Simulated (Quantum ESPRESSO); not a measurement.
## Collinear magnetic orders of Dy2SO2 with Quantum ESPRESSO

Does Dy2SO2 prefer parallel or opposed moments, or none?

Program: Quantum ESPRESSO 7.5. Level of theory: PBE with U = 6 eV on Dy f (atomic projectors); plane waves with SSSP 1.3 efficiency PBE potentials, no spin-orbit coupling. Results are calculated unless marked as measured.

**1. The starting structure**

Symmetry: P-3m1, No. 164, trigonal system. Conventional cell: a = 3.785 Å, b = 3.785 Å, c = 6.583 Å, α = 90.00°, β = 90.00°, γ = 120.00°. Dy has 4 O at 2.26 to 2.28 Å and 3 S at 2.87 Å nearest. Nearest to S lie 6 Dy at 2.87 Å. Nearest to O lie 4 Dy at 2.26 to 2.28 Å. Farther neighbours and most contacts between anions are not listed.

As a file:

```cif
data_structure
_symmetry_space_group_name_H-M 'P 1'
_symmetry_Int_Tables_number 1
_cell_length_a 3.7849
_cell_length_b 3.7849
_cell_length_c 6.5833
_cell_angle_alpha 90.000
_cell_angle_beta 90.000
_cell_angle_gamma 120.000
_cell_volume 81.67
loop_
_atom_site_label
_atom_site_type_symbol
_atom_site_fract_x
_atom_site_fract_y
_atom_site_fract_z
_atom_site_occupancy
Dy1 Dy 0.66667 0.33333 0.71694 1
Dy2 Dy 0.33333 0.66667 0.28306 1
S3 S 0.00000 0.00000 0.00000 1
O4 O 0.66667 0.33333 0.37092 1
O5 O 0.33333 0.66667 0.62908 1
```

The cell comes from Materials Project 2023-11-01, a database of computed structures, and need not be the stable phase.

**2. Start 1: ferro ++**

The signs are those of the starting moments on the seeded atoms, the atoms that are given a moment.

Contents of pw.in:

```
&CONTROL
  calculation = 'scf'
  prefix = 'pwscf'
  outdir = './tmp'
  pseudo_dir = './pseudo'
  disk_io = 'nowf'
  tprnfor = .true.
  tstress = .true.
/
&SYSTEM
  ibrav = 0
  celldm(1) = 8
  nat = 5
  ntyp = 3
  ecutwfc = 55
  ecutrho = 440
  nbnd = 44
  occupations = 'smearing'
  smearing = 'fd'
  degauss = 0.00367493
  nspin = 2
  starting_magnetization(1) = 0.25
  starting_magnetization(2) = 0
  starting_magnetization(3) = 0
/
&ELECTRONS
  conv_thr = 1d-08
  electron_maxstep = 150
  mixing_beta = 0.3
/
ATOMIC_SPECIES
Dy    162.5000 Dy.paw.z_20.atompaw.wentzcovitch.v1.2.upf
S      32.0600 s_pbe_v1.4.uspp.F.UPF
O      15.9990 O.pbe-n-kjpaw_psl.0.1.UPF
CELL_PARAMETERS alat
   0.8940447449639    0.0000000000000    0.0000000000000
  -0.4470223724938    0.7742654612589    0.0000000000000
   0.0000000000000    0.0000000000000    1.5550903516721
ATOMIC_POSITIONS crystal
Dy      0.6666666700    0.3333333300    0.7169384800
Dy      0.3333333300    0.6666666700    0.2830615200
S       0.0000000000    0.0000000000    0.0000000000
O       0.6666666700    0.3333333300    0.3709207900
O       0.3333333300    0.6666666700    0.6290792100
K_POINTS automatic
6 6 6 0 0 0
HUBBARD {atomic}
U Dy-4f 6.0000
```

On the command line:

```console
$ OMP_NUM_THREADS=1 mpirun -n 4 pw.x -nk 4 -in pw.in > pw.out
```

What it wrote:

```text
Program PWSCF v.7.5 starts

     file Dy.paw.z_20.atompaw.wentzcovitch.v1.2.upf: wavefunction(s)  6S 0P 5D 0D 4F 0F renormalized
     file O.pbe-n-kjpaw_psl.0.1.UPF: wavefunction(s)  2P renormalized
     Message from routine setup:
     using ibrav=0 with symmetry is DISCOURAGED, use correct ibrav instead

     K-points division:     npool     =       4
     Subspace diagonalization in iterative solution of the eigenvalue problem:

     G-vector sticks info
     --------------------
     sticks:   dense  smooth     PW     G-vecs:    dense   smooth      PW
     Sum        1555     769    235                85865    30431    4825

     Using Slab Decomposition

     bravais-lattice index     =            0
     lattice parameter (alat)  =       8.0000  a.u.
     unit-cell volume          =     551.1562 (a.u.)^3
     number of atoms/cell      =            5
     number of atomic types    =            3
     number of electrons       =        58.00
     number of Kohn-Sham states=           44
     kinetic-energy cutoff     =      55.0000  Ry
     charge density cutoff     =     440.0000  Ry
     scf convergence threshold =      1.0E-08
     mixing beta               =       0.3000
     number of iterations used =            8  plain     mixing
     Exchange-correlation= SLA  PW   PBX  PBC
                           (   1   4   3   4   0   0   0)
     Hubbard projectors: atomic
     Hubbard parameters of DFT+U (Dudarev formulation) in eV:
     U(Dy-4f) =  6.0000

     Internal variables: lda_plus_u =T, lda_plus_u_kind = 0

     Internal variables: orbital_resolved =F, hub_pot_fix =F, apply_U = F

     celldm(1)=   8.000000  celldm(2)=   0.000000  celldm(3)=   0.000000
     celldm(4)=   0.000000  celldm(5)=   0.000000  celldm(6)=   0.000000

     crystal axes: (cart. coord. in units of alat)
               a(1) = (   0.894045   0.000000   0.000000 )
               a(2) = (  -0.447022   0.774265   0.000000 )
               a(3) = (   0.000000   0.000000   1.555090 )

     reciprocal axes: (cart. coord. in units 2 pi/alat)
               b(1) = (  1.118512  0.645773 -0.000000 )
               b(2) = (  0.000000  1.291547  0.000000 )
               b(3) = (  0.000000 -0.000000  0.643049 )

     PseudoPot. # 1 for Dy read from file:
     Dy.paw.z_20.atompaw.wentzcovitch.v1.2.upf
     Pseudo is Projector augmented-wave + core cor, Zval = 20.0
     Generated using ATOMPAW code
     Shape of augmentation charge: BESSEL
     Using radial grid of 1112 points,  8 beta functions with:
                l(1) =   0
                l(2) =   0
                l(3) =   1
                l(4) =   1
                l(5) =   2
                l(6) =   2
                l(7) =   3
                l(8) =   3
     Q(r) pseudized with 0 coefficients

     PseudoPot. # 2 for S  read from file:
     s_pbe_v1.4.uspp.F.UPF
     Pseudo is Ultrasoft + core correction, Zval =  6.0
     Generated by new atomic code, or converted to UPF format
     Using radial grid of  907 points,  6 beta functions with:
                l(1) =   0
                l(2) =   0
                l(3) =   1
                l(4) =   1
                l(5) =   2
                l(6) =   2
     Q(r) pseudized with  8 coefficients,  rinner =    1.300   1.300   1.300
                                                       1.300   1.300

     PseudoPot. # 3 for O  read from file:
     O.pbe-n-kjpaw_psl.0.1.UPF
     Pseudo is Projector augmented-wave + core cor, Zval =  6.0
     Generated using "atomic" code by A. Dal Corso  v.5.0.99 svn rev. 10869
     Shape of augmentation charge: BESSEL
     Using radial grid of 1095 points,  4 beta functions with:
                l(1) =   0
                l(2) =   0
                l(3) =   1
                l(4) =   1
     Q(r) pseudized with 0 coefficients

     atomic species   valence    mass     pseudopotential
     Dy               20.00   162.50000     Dy( 1.00)
     S                 6.00    32.06000     S ( 1.00)
     O                 6.00    15.99900     O ( 1.00)

     Starting magnetic structure
     atomic species   magnetization
     Dy              0.250
     S               0.000
     O               0.000

     12 Sym. Ops., with inversion, found

   Cartesian axes

     site n.     atom                  positions (alat units)
         1        Dy     tau(   1) = (   0.4470224   0.2580885   1.1149041  )
         2        Dy     tau(   2) = (  -0.0000000   0.5161770   0.4401862  )
         3        S      tau(   3) = (   0.0000000   0.0000000   0.0000000  )
         4        O      tau(   4) = (   0.4470224   0.2580885   0.5768153  )
         5        O      tau(   5) = (  -0.0000000   0.5161770   0.9782750  )

     number of k points=    34  Fermi-Dirac smearing, width (Ry)=  0.0037
                       cart. coord. in units 2pi/alat
        k(    1) = (   0.0000000   0.0000000   0.0000000), wk =   0.0046296
        k(    2) = (   0.0000000   0.0000000   0.1071749), wk =   0.0092593
        k(    3) = (   0.0000000   0.0000000   0.2143498), wk =   0.0092593
        k(    4) = (   0.0000000   0.0000000  -0.3215247), wk =   0.0046296
        k(    5) = (   0.0000000   0.2152578   0.0000000), wk =   0.0277778
        [... 29 further k-points ...]

     Dense  grid:    85865 G-vectors     FFT dimensions: (  48,  48,  90)

     Smooth grid:    30431 G-vectors     FFT dimensions: (  36,  36,  60)

     Generating pointlists ...
     new r_m :   0.2203 (alat units)  1.7620 (a.u.) for type    1
     new r_m :   0.2798 (alat units)  2.2387 (a.u.) for type    2
     new r_m :   0.2203 (alat units)  1.7620 (a.u.) for type    3

     Initial potential from superposition of free atoms

     starting charge      57.9923, renormalised to      58.0000

     STARTING HUBBARD OCCUPATIONS:

     =================== HUBBARD OCCUPATIONS ===================
     ------------------------ ATOM    1 ------------------------
     Tr[ns(  1)] (up, down, total) =   7.00000  2.00000  9.00000
     Atomic magnetic moment for atom   1 =   5.00000
     [... lines left out ...]
     ------------------------ ATOM    2 ------------------------
     Tr[ns(  2)] (up, down, total) =   7.00000  2.00000  9.00000
     Atomic magnetic moment for atom   2 =   5.00000
     [... lines left out ...]
     Number of occupied Hubbard levels =   18.0000

     Atomic wfc used for Hubbard projectors are NOT orthogonalized

     Starting wfcs are   76 randomized atomic wfcs
     Checking if some PAW data can be deallocated...

     Self-consistent Calculation

     iteration #  1     ecut=    55.00 Ry     beta= 0.30
     Davidson diagonalization with overlap
     ethr =  1.00E-02,  avg # of iterations =  2.5

     =================== HUBBARD OCCUPATIONS ===================
     ------------------------ ATOM    1 ------------------------
     Tr[ns(  1)] (up, down, total) =   7.00134  2.05416  9.05550
     Atomic magnetic moment for atom   1 =   4.94718
     [... lines left out ...]
     ------------------------ ATOM    2 ------------------------
     Tr[ns(  2)] (up, down, total) =   7.00134  2.05416  9.05550
     Atomic magnetic moment for atom   2 =   4.94718
     [... lines left out ...]
     Number of occupied Hubbard levels =   18.1110

     total energy              =   -1661.75762954 Ry
     estimated scf accuracy    <       1.48655170 Ry

     total magnetization       =    10.00 Bohr mag/cell
     absolute magnetization    =    10.23 Bohr mag/cell

     iteration #  2     ecut=    55.00 Ry     beta= 0.30
     Davidson diagonalization with overlap
     ethr =  2.56E-03,  avg # of iterations =  2.0

     total energy              =   -1662.26910681 Ry
     estimated scf accuracy    <       0.53446140 Ry

     total magnetization       =    10.00 Bohr mag/cell
     absolute magnetization    =    10.20 Bohr mag/cell

     iteration #  3     ecut=    55.00 Ry     beta= 0.30
     Davidson diagonalization with overlap
     ethr =  9.21E-04,  avg # of iterations =  1.5

     total energy              =   -1662.43204470 Ry
     estimated scf accuracy    <       0.31124604 Ry

     total magnetization       =    10.00 Bohr mag/cell
     absolute magnetization    =    10.20 Bohr mag/cell

     [... further iterations left out ...]

     iteration # 19     ecut=    55.00 Ry     beta= 0.30
     Davidson diagonalization with overlap
     ethr =  3.04E-08,  avg # of iterations =  1.6

     total energy              =   -1662.75289939 Ry
     estimated scf accuracy    <       0.00000029 Ry

     total magnetization       =    10.00 Bohr mag/cell
     absolute magnetization    =    10.14 Bohr mag/cell

     iteration # 20     ecut=    55.00 Ry     beta= 0.30
     Davidson diagonalization with overlap
     ethr =  4.97E-10,  avg # of iterations =  4.5

     total energy              =   -1662.75290796 Ry
     estimated scf accuracy    <       0.00000005 Ry

     total magnetization       =    10.00 Bohr mag/cell
     absolute magnetization    =    10.14 Bohr mag/cell

     iteration # 21     ecut=    55.00 Ry     beta= 0.30
     Davidson diagonalization with overlap
     ethr =  9.21E-11,  avg # of iterations =  3.3

     total energy              =   -1662.75290903 Ry
     estimated scf accuracy    <       0.00000024 Ry

     total magnetization       =    10.00 Bohr mag/cell
     absolute magnetization    =    10.14 Bohr mag/cell

     iteration # 22     ecut=    55.00 Ry     beta= 0.30
     Davidson diagonalization with overlap
     ethr =  9.21E-11,  avg # of iterations =  2.0

     Magnetic moment per site  (integrated on atomic sphere of radius R)
     atom   1 (R=0.220)  charge= 15.8686  magn=  4.9248
     atom   2 (R=0.220)  charge= 15.8686  magn=  4.9248
     atom   3 (R=0.280)  charge=  5.3830  magn= -0.0183
     atom   4 (R=0.220)  charge=  6.1112  magn= -0.0218
     atom   5 (R=0.220)  charge=  6.1112  magn= -0.0218

     End of self-consistent calculation

     =================== HUBBARD OCCUPATIONS ===================
     ------------------------ ATOM    1 ------------------------
     Tr[ns(  1)] (up, down, total) =   7.00268  2.04808  9.05076
     Atomic magnetic moment for atom   1 =   4.95459
     [... lines left out ...]
     ------------------------ ATOM    2 ------------------------
     Tr[ns(  2)] (up, down, total) =   7.00268  2.04808  9.05076
     Atomic magnetic moment for atom   2 =   4.95459
     [... lines left out ...]
     Number of occupied Hubbard levels =   18.1015

     [... lines left out ...]
     the Fermi energy is    13.1068 ev

!    total energy              =   -1662.75290915 Ry
     estimated scf accuracy    <          9.7E-09 Ry
     smearing contrib. (-TS)   =      -0.00000000 Ry
     internal energy E=F+TS    =   -1662.75290915 Ry

     The total energy is F=E-TS. E is the sum of the following terms:
     one-electron contribution =    -359.05388789 Ry
     hartree contribution      =     211.71286026 Ry
     xc contribution           =     -79.79049614 Ry
     ewald contribution        =    -457.14881917 Ry
     Hubbard energy            =       0.02108831 Ry
     one-center paw contrib.   =    -978.49365452 Ry

     total magnetization       =    10.00 Bohr mag/cell
     absolute magnetization    =    10.14 Bohr mag/cell

     convergence has been achieved in  22 iterations

     Forces acting on atoms (cartesian axes, Ry/au):

     atom    1 type  1   force =     0.00000000    0.00000000    0.02278595
     atom    2 type  1   force =    -0.00000000   -0.00000000   -0.02278595
     atom    3 type  2   force =    -0.00000000    0.00000000    0.00000000
     atom    4 type  3   force =     0.00000000    0.00000000   -0.00220013
     atom    5 type  3   force =    -0.00000000   -0.00000000    0.00220013

     Total force =     0.032374     Total SCF correction =     0.000012

     Computing stress (Cartesian axis) and pressure

          total   stress  (Ry/bohr**3)                   (kbar)     P=       61.54
   0.00042404   0.00000000  -0.00000000           62.38        0.00       -0.00
   0.00000000   0.00042404  -0.00000000            0.00       62.38       -0.00
   0.00000000   0.00000000   0.00040685            0.00        0.00       59.85

=------------------------------------------------------------------------------=
   JOB DONE.
=------------------------------------------------------------------------------=
```

The job ended after 2 min (4 MPI ranks of Intel Xeon 6975P-C (Granite Rapids), shared host; peak memory 1.5 GiB; 7.8 min of CPU time).

Spin moment in the atom's sphere by atom:

```
atom  spin moment in the atom's sphere (μB)
 Dy1                                   4.92
 Dy2                                   4.92
  S3                                  -0.02
  O4                                  -0.02
  O5                                  -0.02
```

This step gave:

| Item | Value |
| --- | --- |
| smearing term TS | 1.94e-13 eV |
| pressure | 6.154 GPa |
| magnetization | 10 μB |
| absolute magnetization | 10.14 μB |
| final state | ferromagnetic |

(Continued in part 2 of 2.)

[Logs and program files are shortened in this print: banners, set-up blocks, solver, clock and traceback lines can be left out without a mark of their own.]

[Logs are printed without paths, hosts, clocks, repeated set-up lines and the standing remarks that a program may print on its own settings, such as how far it seeks lower states.]

[Hosts, paths, dates, database ids (printed as entryN), source tags and the programs' standing remarks are cut or masked in the printed files.]

[Where a cell is said to come from a database of computed structures, the database is the Materials Project.]
